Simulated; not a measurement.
# The GaAs/GaP superlattice along [001]: levels across the interface, part 2 of 2

Wanted: how the levels line up in the GaAs/GaP superlattice along [001].

DFT, LDA, plane-wave PAW, default files, scalar-relativistic.

So far: The starting structure; Relaxing the atoms; Layer-resolved bands, DOS and potential.

## Step 3: Layer-resolved bands, DOS and potential (continued)

How the area divides among the shells (%):

| shell | 21.2 eV | 40.8 eV | 250 eV | 1486.7 eV | 5414.7 eV |
| --- | --- | --- | --- | --- | --- |
| Ga 4s | 0.2 | 4.4 | 0.7 | 5.0 | 22.0 |
| Ga 4p | 17.4 | 2.5 | 0.4 | 2.6 | 4.3 |
| Ga 3d | 0.0 | 65.8 | 94.7 | 75.9 | 28.2 |
| As 4s | 0.1 | 3.5 | 0.7 | 5.1 | 23.4 |
| As 4p | 62.8 | 7.7 | 0.9 | 6.1 | 11.1 |
| P 3s | 1.2 | 8.4 | 0.9 | 3.8 | 10.1 |
| P 3p | 18.4 | 7.8 | 1.7 | 1.5 | 0.9 |

Cross sections used, in Mb an electron:

| shell | 21.2 eV | 40.8 eV | 250 eV | 1486.7 eV | 5414.7 eV |
| --- | --- | --- | --- | --- | --- |
| Ga 4s | 0.0091 | 0.067 | 0.011 | 5.8e-4 | 4.1e-5 |
| Ga 4p | 0.35 | 0.035 | 0.0048 | 2.1e-4 | 6.6e-6 |
| Ga 3d | - | 0.40 | 0.25 | 0.0015 | 1.1e-5 |
| As 4s | 0.0061 | 0.082 | 0.017 | 9.1e-4 | 6.7e-5 |
| As 4p | 1.3 | 0.10 | 0.011 | 5.2e-4 | 1.8e-5 |
| P 3s | 0.075 | 0.21 | 0.023 | 7.5e-4 | 3.1e-5 |
| P 3p | 0.40 | 0.15 | 0.019 | 1.6e-4 | 2.0e-6 |

Regions along c: GaAs middle from 2.9 to 6.8 Å, GaP middle from 13.7 to 17.5 Å.

States with weight above 0.08 nearest the zero at M of the zone, within the window kept, -7.3 to 3.5 eV (levels that the program groups as degenerate share a row):

| E (eV) | weight, total | weight, GaAs middle | weight, GaP middle |
| --- | --- | --- | --- |
| -2.75 | 2.00 | 0.41 | 0.32 |
| -2.72 | 1.00 | 0.18 | 0.15 |
| -2.72 | 1.00 | 0.21 | 0.19 |
| 1.37 | 2.00 | 0.39 | 0.33 |
| 1.63 | 1.00 | 0.16 | 0.15 |
| 1.63 | 1.00 | 0.22 | 0.20 |
| 2.60 | 2.00 | 0.29 | 0.21 |
| 2.62 | 2.00 | 0.41 | 0.56 |
| 2.85 | 1.00 | 0.12 | 0.13 |
| 2.85 | 1.00 | 0.06 | 0.06 |

States with weight above 0.08 nearest the zero at Γ of the zone, within the window kept, -7.3 to 3.5 eV (levels that the program groups as degenerate share a row):

| E (eV) | weight, total | weight, GaAs middle | weight, GaP middle |
| --- | --- | --- | --- |
| -1.01 | 2.00 | 0.35 | 0.70 |
| -0.92 | 2.00 | 0.27 | 0.12 |
| -0.22 | 2.00 | 0.58 | 0.17 |
| 0.00 | 1.00 | 0.18 | 0.18 |
| 0.69 | 1.00 | 0.08 | 0.36 |
| 0.74 | 1.00 | 0.13 | 0.26 |
| 0.77 | 1.00 | 0.01 | 0.38 |
| 1.04 | 1.00 | 0.15 | 0.10 |
| 1.21 | 1.00 | 0.15 | 0.04 |
| 1.49 | 1.00 | 0.28 | 0.17 |

The largest force component on a free atom is 0.028 eV/Å, so the atoms are at rest for these settings too.

## Step 4: An end member: GaAs

System of this step: GaAs. Symmetry: I-4m2, No. 119, tetragonal system. Conventional cell: a = 3.998 Å, b = 3.998 Å, c = 5.543 Å, α = 90.00°, β = 90.00°, γ = 90.00°. Nearest to Ga lie 4 As at 2.43 Å. As has 4 Ga at 2.43 Å nearest. Farther neighbours are not listed.

The pure end member fixes one end of the scale.

File input.yaml:

```yaml
crystal:
  lattice:
    - [3.9977696088, 0.0, 0.0]
    - [0.0, 3.9977696088, 0.0]
    - [0.0, 0.0, 5.5433054624]
  atoms:
    - { symbol: Ga, position: [0.0, 0.0, 0.0] }
    - { symbol: As, position: [0.5, 0.0, 0.25] }
    - { symbol: Ga, position: [0.5, 0.5, 0.5] }
    - { symbol: As, position: [0.0, 0.5, 0.75] }
kpoints:
  mp_grid: { grid: [8, 8, 6] }
scf:
  occupations: { method: fermi_dirac, width: 0.02 }
  n_extra_bands: 8
hamiltonian:
  xc: lda
  pseudopotentials: { kind: paw }
output:
  forces: true
  stress: true
  write_potential: true
  volumetric_format: []
  dos:
    projected: true
    de: 0.05
    e_range: [-30, 12]
    nscf_kmesh: { grid: [12, 12, 8] }
```

Command:

```bash
> dft run input.yaml --threads 3 --pin off --max-ram 8192MiB --backend cpu --events-out ev --progress --plain --runs-dir out
```

Elapsed: 15 s, on 3 threads of Intel Xeon at 2.80GHz (Skylake/Cascade Lake), shared host; peak memory 0.53 GiB.

Numbers from this step:

```yaml
free_energy: -16962.5867 eV
fermi_energy: 8.391 eV
symmetry_operations: 16
pressure: -0.5403 GPa
gap_on_the_k_mesh: 0.3557 eV
share_of_occupied_states_in_no_projected_shell: 0.002 of the occupied states in the window
```

From the valence-band maximum. The planar mean, electrostatic potential by z:

| z (Å) | planar mean, electrostatic potential (eV) |
| --- | --- |
| 0.00 | -2.48 |
| 0.14 | -2.47 |
| 0.42 | -2.49 |
| 0.55 | -2.66 |
| 0.69 | -2.67 |
| 0.97 | -1.65 |
| 1.11 | -1.02 |
| 1.25 | -0.531 |
| 1.52 | -0.531 |
| 1.66 | -1.02 |
| 1.80 | -1.65 |
| 2.08 | -2.67 |
| 2.22 | -2.66 |
| 2.36 | -2.49 |
| 2.63 | -2.47 |
| 2.77 | -2.48 |
| 3.05 | -2.44 |
| 3.19 | -2.49 |
| 3.33 | -2.66 |
| 3.60 | -2.29 |
| 3.74 | -1.65 |
| 3.88 | -1.02 |
| 4.16 | -0.343 |
| 4.30 | -0.531 |
| 4.43 | -1.02 |
| 4.71 | -2.29 |
| 4.85 | -2.67 |
| 4.99 | -2.66 |
| 5.27 | -2.44 |
| 5.40 | -2.47 |

The spectra weight each projected shell by its atomic cross section (Dirac–Hartree–Slater) and angular factor, for unpolarised light with the analyser at 60° from the beam. Broadening, on top of any smearing of the DOS itself: a Gaussian of 0.6 eV and a Lorentzian of 0.2 eV plus 0.03 times the binding energy (full widths), Fermi edge at 20 K. Curves are cut 10 eV under the photon energy, above any shell that the free atom's threshold puts out of reach, or at the lower edge of the window: 11.2 eV at 21.2 eV, 16.6 eV at 100 eV, 16.6 eV at 150 eV, 16.6 eV at 1486.7 eV and 16.6 eV at 5950 eV. Dipole terms alone, which is rough above 3 keV; no background, satellites or final-state effects.

Share of each shell in the spectrum's area (%), by photon energy:

| shell | 21.2 eV | 100 eV | 150 eV | 1486.7 eV | 5950 eV |
| --- | --- | --- | --- | --- | --- |
| Ga 4s | 0.2 | 0.6 | 0.5 | 3.6 | 15.5 |
| Ga 4p | 11.8 | 0.2 | 0.2 | 2.1 | 3.6 |
| Ga 3d | 0.0 | 97.2 | 97.3 | 76.9 | 29.1 |
| As 4s | 0.1 | 1.1 | 0.9 | 7.4 | 33.0 |
| As 4p | 87.9 | 0.9 | 1.0 | 10.0 | 18.8 |

## Step 5: An end member: GaP

System of this step: GaP. Symmetry: I-4m2, No. 119, tetragonal system. Conventional cell: a = 3.998 Å, b = 3.998 Å, c = 5.150 Å, α = 90.00°, β = 90.00°, γ = 90.00°. Nearest to Ga lie 4 P at 2.38 Å. Nearest to P lie 4 Ga at 2.38 Å. Farther neighbours are not listed.

input.yaml, the sections that differ from step 4:

```yaml
crystal:
  lattice:
    - [3.9977696088, 0.0, 0.0]
    - [0.0, 3.9977696088, 0.0]
    - [0.0, 0.0, 5.150459704]
  atoms:
    - { symbol: Ga, position: [0.0, 0.0, 0.0] }
    - { symbol: P, position: [0.5, 0.0, 0.25] }
    - { symbol: Ga, position: [0.5, 0.5, 0.5] }
    - { symbol: P, position: [0.0, 0.5, 0.75] }
output:
  forces: true
  stress: true
  write_potential: true
  volumetric_format: []
  dos:
    projected: true
    de: 0.05
    e_range: [-30, 12]
    nscf_kmesh: { grid: [12, 12, 10] }
# kpoints, scf, hamiltonian: as in step 4
```

The job ended after 13 s (3 threads; peak memory 0.47 GiB; 35 s of CPU time).

Numbers from this step:

```yaml
free_energy: -8867.3811 eV
fermi_energy: 7.239 eV
pressure: -4.142 GPa
gap_on_the_k_mesh: 0.6325 eV
share_of_occupied_states_in_no_projected_shell: 0.0025 of the occupied states in the window
```

Maxima picked by a test of local sharpness, so broad peaks and shoulders can be missing; peaks within 0.45 eV of a curve's cut are left out. Valence peaks, by row:

| photon energy (eV) | binding energy (eV) | height (% of the maximum within 13 eV) | main shell | its share (%) |
| --- | --- | --- | --- | --- |
| 21.2 | 10.24 | 31.63 | Ga 4p | 62.99 |
| 21.2 | 6.541 | 48.14 | P 3p | 77.95 |
| 21.2 | 2.491 | 100 | P 3p | 68.87 |
| 100 | 14.94 | 5670 | Ga 3d | 99.78 |
| 100 | 10.29 | 91.59 | P 3s | 69.77 |
| 100 | 6.541 | 79.9 | P 3p | 60.52 |
| 100 | 2.441 | 100 | P 3p | 89 |
| 1487 | 14.94 | 2144 | Ga 3d | 99.54 |
| 1487 | 10.29 | 100 | P 3s | 72.33 |
| 1487 | 6.591 | 68.86 | Ga 4s | 67.58 |
| 1487 | 2.591 | 38.75 | P 3p | 42.91 |
| 9252 | 14.94 | 121.6 | Ga 3d | 93.07 |
| 9252 | 10.39 | 93.75 | P 3s | 68.77 |
| 9252 | 6.591 | 100 | Ga 4s | 89.73 |
| 9252 | 3.541 | 20.85 | Ga 4s | 52.15 |

From the valence-band maximum. Planar mean, electrostatic potential against z:

| z (Å) | planar mean, electrostatic potential (eV) |
| --- | --- |
| 0.00 | -2.44 |
| 0.29 | -2.48 |
| 0.43 | -2.56 |
| 0.72 | -3.49 |
| 1.00 | -5.02 |
| 1.14 | -5.61 |
| 1.43 | -5.61 |
| 1.72 | -4.25 |
| 1.86 | -3.49 |
| 2.15 | -2.56 |
| 2.43 | -2.45 |
| 2.58 | -2.44 |
| 2.86 | -2.48 |
| 3.15 | -2.89 |
| 3.29 | -3.49 |
| 3.58 | -5.02 |
| 3.86 | -5.82 |
| 4.01 | -5.61 |
| 4.29 | -4.25 |
| 4.58 | -2.89 |
| 4.72 | -2.56 |
| 5.01 | -2.45 |

Recipe: projected DOS times atomic cross section and asymmetry factor (linear light, 0° from the polarisation), occupied states only, Fermi edge at 20 K, a Lorentzian width of 0.1 eV growing by 0 eV per eV of binding energy, and a resolution of 0.6 eV. Curves are cut 10 eV under the photon energy, above any shell that the free atom's threshold puts out of reach, or at the lower edge of the window: 11.2 eV at 21.2 eV, 16.5 eV at 100 eV, 16.5 eV at 1486.7 eV and 16.5 eV at 9251.7 eV. Matrix elements of the solid and inelastic losses aren't modelled, nor non-dipole terms, which matter above 3 keV.

How the area divides among the shells (%):

| shell | 21.2 eV | 100 eV | 1486.7 eV | 9251.7 eV |
| --- | --- | --- | --- | --- |
| Ga 4s | 0.4 | 1.0 | 5.2 | 43.3 |
| Ga 4p | 31.3 | 0.2 | 2.8 | 4.9 |
| Ga 3d | 0.0 | 88.9 | 80.7 | 18.4 |
| P 3s | 4.2 | 3.0 | 8.1 | 31.8 |
| P 3p | 64.1 | 7.0 | 3.2 | 1.5 |

Cross sections used, in Mb an electron:

| shell | 21.2 eV | 100 eV | 1486.7 eV | 9251.7 eV |
| --- | --- | --- | --- | --- |
| Ga 4s | 0.0091 | 0.038 | 5.8e-4 | 1.2e-5 |
| Ga 4p | 0.35 | 0.0097 | 2.1e-4 | 1.3e-6 |
| Ga 3d | - | 0.81 | 0.0015 | 1.2e-6 |
| P 3s | 0.075 | 0.097 | 7.5e-4 | 7.2e-6 |
| P 3p | 0.40 | 0.10 | 1.6e-4 | 2.9e-7 |

## Step 6: Summary of results

```
valence top of GaP above that of GaAs : -0.12 eV (mean potential over one period in the middle of each side, tied to the strained bulks)
gaps of the strained bulks            : GaAs 0.36 eV, GaP 0.63 eV
```

**Reading.** The valence top of GaP above that of GaAs comes to -0.12 eV. Step by step: the mean potential in the middle of the GaAs side and of the GaP side, each less its bulk's mean potential counted from that bulk's valence top, puts the two valence tops at +0.06 and -0.06 eV on the superlattice's scale. A full set of core levels wasn't obtained in this session. At 21.2 eV the valence spectrum has its highest listed peaks within 10.8 eV at 2.3 eV (As 4p) and 6.5 eV (As 4p). At 1486.7 eV the valence spectrum has its highest listed peaks within 13 eV at 2.5 eV (mixed, As 4p leading), 6.6 eV (mixed, Ga 4s leading) and 10.9 eV (mixed, As 4s leading), and the deeper Ga 3d line at 15.0 eV is higher still (without the spin–orbit splitting that a measurement shows). The shell named is the one with most of the intensity, cross sections included, not always the one with most states there. In the main run, from 1486.7 eV towards hard X-rays the As 4s share grows by 18 points, as its cross section falls more slowly with photon energy than those of the shells it gains on. Semilocal functionals put filled localised shells such as Ga 3d too near the top of the filled states. The offset carries the semilocal error of both valence tops and lacks spin–orbit coupling, and each side is only a few planes thick. Semilocal gaps are too small as a rule.

[Logs are printed without paths, hosts, clocks, repeated set-up lines and the standing remarks that a program may print on its own settings, such as how far it seeks lower states.]

[Hosts, paths, dates, database ids (printed as entryN), source tags and the programs' standing remarks are cut or masked in the printed files.]

[Maps of the electrostatic potential energy from the program leave out the sawtooth potential of an applied field or a dipole correction, so their vacuum need not be flat; work functions include it.]
